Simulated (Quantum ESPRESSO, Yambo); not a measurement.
# CaF2 (Fluorite): Bethe-Salpeter spectra with Yambo, part 4 of 4

Aim: the absorption spectrum of CaF2 (Fluorite) with electron-hole interaction, and what each part of the kernel does.

Quantum ESPRESSO 7.5 and Yambo 5.3.0; PBE and many-body steps on it, plane waves. Known limits of the many-body steps: not at the basis limit; coarse k mesh; bindings not settled in the k mesh.

So far. Step 16 (Triplet (no exchange term)): The lowest triplet lies at 9.142 eV; without spin-orbit coupling triplets are dark, so no spectrum is read. Step 17 (Empty states on the mesh, 10×10×10 mesh, 21 bands): On this mesh the gap is 7.332 eV.

**18. Conversion and set-up**

This step: Yambo 5.3.0; conversion and set-up on PBE, plane waves, norm-conserving pseudopotentials.

The run is started by

```sh
(cd o/x.save; p2y > p2y.log; mv SAVE ../..); yambo > setup.log
```

The program printed:

```text
 Yambo, version 5.3.0

 [02] CORE Variables Setup
 =========================

  [02.01] Unit cells
  ==================

  Cell kind             :  FCC
  Atoms in the cell     :  Ca  F
  number of Ca atoms    :  1
  number of F  atoms    :  2

  List of atomic masses
  Mass of Ca    :  40.07800
  Mass of F     :  18.99800

  List of atomic coordinates    : [cc]
  Ca1       :  0.000000  0.000000  0.000000  order 1
  F1       :  2.580421  2.580421  2.580421  order 2
  F2       :  7.741263  7.741263  7.741263  order 3

  Alat factors          :  5.160842  5.160842  5.160842 [a.u.]
[...]
Q [ 1]         [rlu]:  0.000000  0.000000  0.000000
 Q [ 2]         [rlu]: -0.51583E-17  0.17805E-17  0.10000
 Q [ 3]         [rlu]: -0.15275E-16 -0.13968E-17  0.20000
[...]
Q [ 8]         [rlu]: -0.76373E-17  0.10000      0.20000
 Q [ 9]         [rlu]: -0.13968E-17  0.10000      0.30000
 Q [10]         [rlu]: -0.32573E-16  0.10000      0.40000
     [... 35 further rows ...]
 Q [46]         [rlu]:  0.200000  0.400000 -0.300000
 Q [47]         [rlu]:  0.200000 -0.500000 -0.300000

  [03.01] X indexes
  =================

   [03.01.01] Sigma indexes
   ========================

 [06] Game Over & Game summary
```

Hardware: 1 MPI rank of Arm Neoverse V2, shared host.

**19. k mesh (10×10×10)**

This step: Bethe-Salpeter equation on PBE with a scissors shift, plane waves, norm-conserving pseudopotentials.

bse12.in

```
optics
bss
bse
em1s
dipoles
rim_cut
RandQpts= 1000000
RandGvec= 1 RL
Chimod= "HARTREE"
BSKmod= "SEX"
BSEmod= "resonant"
BSSmod= "d"
BSENGexx= 20 Ry
BSENGBlk= 4 Ry
% BSEQptR
 1 | 1 |
%
% BSEBands
 10 | 13 |
%
% BEnRange
 0 | 13 | eV
%
% BDmRange
 0.1 | 0.1 | eV
%
BEnSteps= 131
% BLongDir
 1 | 0 | 0 |
%
% BndsRnXs
 2 | 21 |
%
NGsBlkXs= 4 Ry
% LongDrXs
 1 | 1 | 1 |
%
% KfnQP_E
 2.966 | 1.0 | 1.0 |
%
WRbsWF
FFTGvecs= 32 Ry
```

The run is started by

```sh
OMP_NUM_THREADS=1 mpirun -n 8 yambo -F bse12.in -J bse12 -C bse12 > bse12.log
```

The program printed:

```text
 Yambo, version 5.3.0

 [02] CORE Variables Setup
 =========================

  [... cell, symmetries and grids as in the set-up ...]

  [02.05] Energies & Occupations
  ==============================

  [X] === General ===
  [X] Electronic Temperature                        :  0.000000  0.000000 [eV K]
  [X] Bosonic    Temperature                        :  0.000000  0.000000 [eV K]
  [X] Finite Temperature mode                       : no
  [X] El. density                                   :  0.58914E+24 [cm-3]
[...]
==========================================================

   [BSE] Exchange components :   459
   [BSE] Correlation components :    51   331

    [08.01.05.01] Screened interaction header I/O
    =============================================

    [08.01.05.02] Main kernel loop
    ==============================

    [08.01.05.03] Wave-Function Phases
    ==================================

    [BSE] WF phases found       :  47.12988 [o/o]

   [08.01.06] BSE solver(s) @q1
   ============================

   [SLK-Digonalization]  Pools        :  2
   [SLK-Digonalization]  BLACS grid   :  2  2

   [08.01.07] Diago Solver @q1
   ===========================

 [11] Game Over & Game summary
```

Hardware: 8 MPI ranks.

Numbers from this step:

```
transitions in the window                                      : 3000
direct gap of the transition levels                            : 10.55 eV
lowest state                                                   : 9.260 eV
first strong exciton (over a fiftieth of the strongest listed) : 9.388 eV
binding of the lowest state below the direct gap               : 1.291 eV
Coulomb term of one mesh cell                                  : 0.5961 eV
```

The lowest state lies at 9.260 eV, 1.291 eV under the direct gap.

The ε₂ has structure finer than the step of the table below, so its rows give means over 0.5 eV, whole bins alone (the curve runs from 0 to 13 eV). Peaks (eV: height): BSE 9.40: 2.55, 10.50: 0.463; no electron-hole interaction 10.90: 0.494, 11.50: 0.711, 12.20: 0.762, 12.80: 0.705.

Field along x; broadening 0.1 eV; transition window only. Limits: finite bands, cutoff and mesh. The ε₂ by photon energy; means over each step:

| photon energy (eV) | BSE | no electron-hole interaction |
| --- | --- | --- |
| 0.5 | 5.0e-4 | 3.4e-4 |
| 1.0 | 5.5e-4 | 3.7e-4 |
| 1.5 | 6.2e-4 | 4.1e-4 |
| 2.0 | 7.0e-4 | 4.5e-4 |
| 2.5 | 8.0e-4 | 5.0e-4 |
| 3.0 | 9.2e-4 | 5.6e-4 |
| 3.5 | 0.00108 | 6.3e-4 |
| 4.0 | 0.00127 | 7.1e-4 |
| 4.5 | 0.00152 | 8.2e-4 |
| 5.0 | 0.00186 | 9.4e-4 |
| 5.5 | 0.00233 | 0.00110 |
| 6.0 | 0.00301 | 0.00129 |
| 6.5 | 0.00405 | 0.00155 |
| 7.0 | 0.00577 | 0.00190 |
| 7.5 | 0.00896 | 0.00238 |
| 8.0 | 0.0161 | 0.00308 |
| 8.5 | 0.0390 | 0.00416 |
| 9.0 | 0.285 | 0.00598 |
| 9.5 | 1.14 | 0.00955 |
| 10.0 | 0.192 | 0.0192 |
| 10.5 | 0.301 | 0.0949 |
| 11.0 | 0.266 | 0.353 |
| 11.5 | 0.268 | 0.571 |
| 12.0 | 0.152 | 0.629 |
| 12.5 | 0.0571 | 0.605 |

The window of bands is narrower than in the first exciton run, so this row is not like for like with it.

The program warns that the window of bands cuts a degenerate level, which breaks the symmetry of states and spectrum.

**20. Triplet (no exchange term)**

bse13.in, as its differences from bse12.in of step 19:

```diff
@@ -12,3 +12,3 @@
 BSSmod= "d"
-BSENGexx= 20 Ry
+BSENGexx= 1 RL
 BSENGBlk= 4 Ry
```

The run is started by

```sh
OMP_NUM_THREADS=1 mpirun -n 8 yambo -F bse13.in -J bse13,bse12_W -C bse13 > bse13.log
```

The program printed:

```text
 Yambo, version 5.3.0

 [02] CORE Variables Setup
 =========================

  [... cell, symmetries and grids as in the set-up ...]

  [02.05] Energies & Occupations
  ==============================

  [X] === General ===
  [X] Electronic Temperature                        :  0.000000  0.000000 [eV K]
  [X] Bosonic    Temperature                        :  0.000000  0.000000 [eV K]
  [X] Finite Temperature mode                       : no
  [X] El. density                                   :  0.58914E+24 [cm-3]
[...]
=========================================

  [WARNING] [r,Vnl^pseudo] included in position and velocity dipoles.

  [WARNING] In case H contains other non local terms, these are neglected

 [07] Static Dielectric Matrix
 =============================

    [08.01.05.02] Main kernel loop
    ==============================

    [08.01.05.03] Wave-Function Phases
    ==================================

    [BSE] WF phases found       :  47.12988 [o/o]

   [08.01.06] BSE solver(s) @q1
   ============================

   [SLK-Digonalization]  Pools        :  2
   [SLK-Digonalization]  BLACS grid   :  2  2

   [08.01.07] Diago Solver @q1
   ===========================

 [11] Game Over & Game summary
```

The lowest triplet lies at 9.168 eV; without spin-orbit coupling triplets are dark, so no spectrum is read.

The program warns that the window of bands cuts a degenerate level, which breaks the symmetry of states and spectrum.

**21. Empty states on the mesh, 12×12×12 mesh, 21 bands**

This step: Quantum ESPRESSO 7.5; DFT, PBE, plane waves, norm-conserving pseudopotentials.

pw.in

```
&control
  calculation = 'nscf'
  prefix = 'x'
  outdir = 'o'
  pseudo_dir = 'pseudo'
/
&system
  ibrav = 0
  nat = 3
  ntyp = 2
  ecutwfc = 72.0
  nbnd = 21
  force_symmorphic = .true.
/
&electrons
  conv_thr = 1e-9
  electron_maxstep = 80
  diago_full_acc = .true.
  diago_thr_init = 5e-6
/
ATOMIC_SPECIES
  Ca 40.078 Ca.upf
  F 18.998 F.upf
CELL_PARAMETERS angstrom
  0.0000000000 2.7310000000 2.7310000000
  2.7310000000 0.0000000000 2.7310000000
  2.7310000000 2.7310000000 -0.0000000000
ATOMIC_POSITIONS crystal
  Ca 0.0000000000 0.0000000000 0.0000000000
  F 0.2500000000 0.2500000000 0.2500000000
  F 0.7500000000 0.7500000000 0.7500000000
K_POINTS automatic
  12 12 12 0 0 0
```

The run is started by

```sh
OMP_NUM_THREADS=1 mpirun -n 8 pw.x -nk 4 -in pw.in > pw.out
```

The program printed:

```text
[banner, memory and clock lines left out]
Program PWSCF v.7.5 starts

     Atomic positions and unit cell read from directory:
     o/x.save/

     Message from routine setup:
     using ibrav=0 with symmetry is DISCOURAGED, use correct ibrav instead

     bravais-lattice index     =            0
     lattice parameter (alat)  =       7.2985  a.u.
     unit-cell volume          =     274.9107 (a.u.)^3
     number of atoms/cell      =            3
     number of atomic types    =            2
     number of electrons       =        24.00
[...]
-32.6333 -16.4793 -15.7061 -13.5692 -13.5692 -13.5347   1.3363   1.3363
     1.3624   3.0590   3.1106   3.1106  10.9114  12.6004  12.6004  14.5563
    14.6089  14.6089  20.0349  20.5311  20.5311

          k = 0.1179 0.1179-0.1179 (  2806 PWs)   bands (ev):

   -32.6273 -16.5253 -15.7617 -13.5768 -13.5768 -13.4458   1.4256   1.4256
     1.5191   2.8469   3.0208   3.0208  11.3978  12.6401  12.6401  14.3921
    14.5600  14.5600  19.2560  20.9584  20.9584

          k = 0.1768 0.1768-0.1768 (  2842 PWs)   bands (ev):

     [... further k-points ...]

     highest occupied, lowest unoccupied level (ev):     3.3957   10.7279

     XML data file, pseudopotentials, collected wavefunctions
```

Wall time 4.1 s (8 MPI ranks); peak memory 0.36 GiB.

Numbers from this step:

- gap: 7.332 eV
- k of the valence top: 0, -0.5, -0.5
- k of the conduction bottom: 0, 0, 0
- least direct gap: 7.585 eV
- k points computed: 72
- lowest point of the top converged band, above the valence top: 15.73 eV

On this mesh the gap is 7.332 eV.

**22. Conversion and set-up**

This step: Yambo 5.3.0; conversion and set-up on PBE, plane waves, norm-conserving pseudopotentials.

The run is started by

```sh
(cd o/x.save; p2y > p2y.log; mv SAVE ../..); yambo > setup.log
```

The program printed:

```text
 Yambo, version 5.3.0

 [02] CORE Variables Setup
 =========================

  [02.01] Unit cells
  ==================

  Cell kind             :  FCC
  Atoms in the cell     :  Ca  F
  number of Ca atoms    :  1
  number of F  atoms    :  2

  List of atomic masses
  Mass of Ca    :  40.07800
  Mass of F     :  18.99800

  List of atomic coordinates    : [cc]
  Ca1       :  0.000000  0.000000  0.000000  order 1
  F1       :  2.580421  2.580421  2.580421  order 2
  F2       :  7.741263  7.741263  7.741263  order 3

  Alat factors          :  5.160842  5.160842  5.160842 [a.u.]
[...]
Q [ 2]         [rlu]: -0.12017E-17 -0.12017E-17  0.83333E-01
 Q [ 3]         [rlu]:  0.65164E-17  0.65164E-17  0.16667
[...]
Q [ 8]         [rlu]: -0.51278E-17  0.83333E-01  0.83333E-01
 Q [ 9]         [rlu]: -0.12601E-16  0.83333E-01  0.16667
 Q [10]         [rlu]:  0.65164E-17  0.83333E-01  0.25000
     [... 38 further rows ...]
 Q [49]         [rlu]:  0.083333  0.250000  0.333333
 Q [50]         [rlu]:  0.083333  0.250000  0.416667

 Remaining 22 points informations can be written running with -fatlog

  [03.01] X indexes
  =================

   [03.01.01] Sigma indexes
   ========================

 [06] Game Over & Game summary
```

Hardware: 1 MPI rank.

**23. k mesh (12×12×12)**

This step: Bethe-Salpeter equation on PBE with a scissors shift, plane waves, norm-conserving pseudopotentials.

bse15.in, as its differences from bse13.in of step 20:

```diff
@@ -12,3 +12,3 @@
 BSSmod= "d"
-BSENGexx= 1 RL
+BSENGexx= 20 Ry
 BSENGBlk= 4 Ry
```

The run is started by

```sh
OMP_NUM_THREADS=1 mpirun -n 8 yambo -F bse15.in -J bse15 -C bse15 > bse15.log
```

The program printed:

```text
 Yambo, version 5.3.0

 [02] CORE Variables Setup
 =========================

  [... cell, symmetries and grids as in the set-up ...]

  [02.05] Energies & Occupations
  ==============================

  [X] === General ===
  [X] Electronic Temperature                        :  0.000000  0.000000 [eV K]
  [X] Bosonic    Temperature                        :  0.000000  0.000000 [eV K]
  [X] Finite Temperature mode                       : no
  [X] El. density                                   :  0.58914E+24 [cm-3]
[...]
==========================================================

   [BSE] Exchange components :   459
   [BSE] Correlation components :    51   331

    [08.01.05.01] Screened interaction header I/O
    =============================================

    [08.01.05.02] Main kernel loop
    ==============================

    [08.01.05.03] Wave-Function Phases
    ==================================

    [BSE] WF phases found       :  52.77054 [o/o]

   [08.01.06] BSE solver(s) @q1
   ============================

   [SLK-Digonalization]  Pools        :  2
   [SLK-Digonalization]  BLACS grid   :  2  2

   [08.01.07] Diago Solver @q1
   ===========================

 [11] Game Over & Game summary
```

Hardware: 8 MPI ranks.

This step gave:

```yaml
transitions_in_the_window: 5184
direct_gap_of_the_transition_levels: 10.55 eV
lowest_state: 9.245 eV
first_strong_exciton_over_a_fiftieth_of_the_strongest_listed: 9.374 eV
binding_of_the_lowest_state_below_the_direct_gap: 1.306 eV
coulomb_term_of_one_mesh_cell: 0.4967 eV
```

The lowest state lies at 9.245 eV, 1.306 eV under the direct gap.

The window of bands is narrower than in the first exciton run, so this row is not like for like with it.

The program warns that the window of bands cuts a degenerate level, which breaks the symmetry of states and spectrum.

**24. Triplet (no exchange term)**

bse16.in, as its differences from bse15.in of step 23:

```diff
@@ -12,3 +12,3 @@
 BSSmod= "d"
-BSENGexx= 20 Ry
+BSENGexx= 1 RL
 BSENGBlk= 4 Ry
```

The run is started by

```sh
OMP_NUM_THREADS=1 mpirun -n 8 yambo -F bse16.in -J bse16,bse15_W -C bse16 > bse16.log
```

The program printed:

```text
 Yambo, version 5.3.0

 [02] CORE Variables Setup
 =========================

  [... cell, symmetries and grids as in the set-up ...]

  [02.05] Energies & Occupations
  ==============================

  [X] === General ===
  [X] Electronic Temperature                        :  0.000000  0.000000 [eV K]
  [X] Bosonic    Temperature                        :  0.000000  0.000000 [eV K]
  [X] Finite Temperature mode                       : no
  [X] El. density                                   :  0.58914E+24 [cm-3]
[...]
=========================================

  [WARNING] [r,Vnl^pseudo] included in position and velocity dipoles.

  [WARNING] In case H contains other non local terms, these are neglected

 [07] Static Dielectric Matrix
 =============================

    [08.01.05.02] Main kernel loop
    ==============================

    [08.01.05.03] Wave-Function Phases
    ==================================

    [BSE] WF phases found       :  52.77054 [o/o]

   [08.01.06] BSE solver(s) @q1
   ============================

   [SLK-Digonalization]  Pools        :  2
   [SLK-Digonalization]  BLACS grid   :  2  2

   [08.01.07] Diago Solver @q1
   ===========================

 [11] Game Over & Game summary
```

The lowest triplet lies at 9.151 eV; without spin-orbit coupling triplets are dark, so no spectrum is read.

The program warns that the window of bands cuts a degenerate level, which breaks the symmetry of states and spectrum.

**25. Spectrum in a wider window**

bse17.in

```
optics
bss
bse
em1s
dipoles
rim_cut
RandQpts= 1000000
RandGvec= 1 RL
Chimod= "HARTREE"
BSKmod= "SEX"
BSEmod= "resonant"
BSSmod= "h"
BSENGexx= 20 Ry
BSENGBlk= 4 Ry
% BSEQptR
 1 | 1 |
%
% BSEBands
 10 | 16 |
%
% BEnRange
 0 | 16 | eV
%
% BDmRange
 0.1 | 0.1 | eV
%
BEnSteps= 161
% BLongDir
 1 | 0 | 0 |
%
% BndsRnXs
 2 | 21 |
%
NGsBlkXs= 4 Ry
% LongDrXs
 1 | 1 | 1 |
%
% KfnQP_E
 2.966 | 1.0 | 1.0 |
%
BSHayTrs= -0.02
FFTGvecs= 32 Ry
```

The run is started by

```sh
OMP_NUM_THREADS=1 mpirun -n 8 yambo -F bse17.in -J bse17,bse15_W -C bse17 > bse17.log
```

The program printed:

```text
 Yambo, version 5.3.0

 [02] CORE Variables Setup
 =========================

  [... cell, symmetries and grids as in the set-up ...]

  [02.05] Energies & Occupations
  ==============================

  [X] === General ===
  [X] Electronic Temperature                        :  0.000000  0.000000 [eV K]
  [X] Bosonic    Temperature                        :  0.000000  0.000000 [eV K]
  [X] Finite Temperature mode                       : no
  [X] El. density                                   :  0.58914E+24 [cm-3]
[...]
[07] Static Dielectric Matrix
 =============================

    [08.01.05.02] Main kernel loop
    ==============================

    [08.01.05.03] Wave-Function Phases
    ==================================

    [BSE] WF phases found       :  52.02960 [o/o]

   [08.01.06] BSE solver(s) @q1
   ============================

   [08.01.07] Haydock Solver in the optics basis @q1 using the hermitian scheme
   ============================================================================

   Accuracy (requested)      : -0.020000 [o/o]
   Accuracy (reached)        :  0.014933 [o/o]
   Iterations                :   38

 [11] Game Over & Game summary
```

This step gave:

```yaml
transitions_in_the_window: 20736
direct_gap_of_the_transition_levels: 10.55 eV
```

The program warns that the window of bands cuts a degenerate level, which breaks the symmetry of states and spectrum.

**26. The runs together**

| run | mesh | transitions | broadening (eV) | direct gap (eV) | lowest state (eV) | binding (eV) | mesh cell's term (eV) | tallest peak (eV) | height |
| --- | --- | --- | --- | --- | --- | --- | --- | --- | --- |
| excitons | 4×4×4 | 1536 | 0.1 | 10.551 | 8.985 | 1.566 | 1.494 | 9.90 | 12.6 |
| triplet (no exchange term) | 4×4×4 | 1536 | 0.1 | 10.551 | 8.866 | 1.685 | 1.494 | - | - |
| k mesh (6×6×6) | 6×6×6 | 2592 | 0.1 | 10.551 | 9.105 | 1.446 | 0.995 | 10.00 | 3.76 |
| triplet (no exchange term) | 6×6×6 | 2592 | 0.1 | 10.551 | 9.014 | 1.537 | 0.995 | - | - |
| k mesh (8×8×8) | 8×8×8 | 3072 | 0.1 | 10.551 | 9.228 | 1.323 | 0.745 | 9.40 | 2.78 |
| triplet (no exchange term) | 8×8×8 | 3072 | 0.1 | 10.551 | 9.142 | 1.409 | 0.745 | - | - |
| k mesh (10×10×10) | 10×10×10 | 3000 | 0.1 | 10.551 | 9.260 | 1.291 | 0.596 | 9.40 | 2.55 |
| triplet (no exchange term) | 10×10×10 | 3000 | 0.1 | 10.551 | 9.168 | 1.383 | 0.596 | - | - |
| k mesh (12×12×12) | 12×12×12 | 5184 | 0.1 | 10.551 | 9.245 | 1.306 | 0.497 | 9.40 | 2.45 |
| triplet (no exchange term) | 12×12×12 | 5184 | 0.1 | 10.551 | 9.151 | 1.400 | 0.497 | - | - |
| spectrum in a wider window | 12×12×12 | 20736 | 0.1 | 10.551 | - | - | - | 9.20 | 6.87 |

**27. Summary of results**

```yaml
excitons: lowest state 8.985 eV (not settled in the k mesh)
triplet_no_exchange_term: lowest state 8.866 eV (not settled in the k mesh)
k_mesh_6x6x6: lowest state 9.105 eV (not settled in the k mesh)
triplet_no_exchange_term: lowest state 9.014 eV (not settled in the k mesh)
k_mesh_8x8x8: lowest state 9.228 eV (not settled in the k mesh)
triplet_no_exchange_term: lowest state 9.142 eV (not settled in the k mesh)
k_mesh_10x10x10: lowest state 9.260 eV
triplet_no_exchange_term: lowest state 9.168 eV
k_mesh_12x12x12: lowest state 9.245 eV
triplet_no_exchange_term: lowest state 9.151 eV
```

In words: On the 4×4×4 mesh the lowest exciton lies at 8.985 eV, 1.566 eV below the direct gap; one cell of the mesh carries a screened Coulomb term of 1.49 eV, so this binding is not shown settled. Between the two densest meshes the binding falls by -0.16 of the fall in the mesh cell's term (the screened Coulomb energy of a charge repeated on the supercell that the mesh stands for), so it has nearly stopped following the mesh. Triplet (no exchange term), against «excitons (4×4×4)»: the lowest state moves by −0.120 eV (keys changed: BSENGexx). Triplets are dark. k mesh (6×6×6), against «excitons (4×4×4)»: the lowest state moves by +0.120 eV (keys changed: BSEBands, the mesh and the band window). Triplet (no exchange term), against «k mesh (6×6×6)»: the lowest state moves by −0.091 eV (keys changed: BSENGexx). Triplets are dark. k mesh (8×8×8), against «k mesh (6×6×6)»: the lowest state moves by +0.123 eV (keys changed: BSEBands, the mesh and the band window). Triplet (no exchange term), against «k mesh (8×8×8)»: the lowest state moves by −0.087 eV (keys changed: BSENGexx). Triplets are dark. k mesh (10×10×10), against «k mesh (8×8×8)»: the lowest state moves by +0.032 eV (keys changed: BSEBands, the mesh and the band window). Triplet (no exchange term), against «k mesh (10×10×10)»: the lowest state moves by −0.093 eV (keys changed: BSENGexx). Triplets are dark. k mesh (12×12×12), against «k mesh (10×10×10)»: the lowest state moves by −0.015 eV. Triplet (no exchange term), against «k mesh (12×12×12)»: the lowest state moves by −0.094 eV (keys changed: BSENGexx). Triplets are dark. A rigid shift treats all transitions alike. In the G0W0 table the openings from the upper filled bands to the empty bands at the same k run from +2.97 to +5.38 eV (median +4.89), where the shift is +2.97 eV, so peaks stand off by such differences. Lines within a few meV of each other can be one level split by numerical noise, or distinct levels. Screening is static and electronic alone, and only transitions inside the band window count. The 4×4×4 mesh is coarse for this cell, which bears on the long-range parts of exchange and screening.

[Paths, hosts, dates, memory and timing lines, banners, echoed tables and standing remarks are left out of the program output.]

[Logs are printed without paths, hosts, clocks, repeated set-up lines and the standing remarks that a program may print on its own settings, such as how far it seeks lower states.]

[Runs of the session that timed out or met a known fault of the program may be left out.]

[Hosts, paths, dates, database ids (printed as entryN), source tags and the programs' standing remarks are cut or masked in the printed files.]
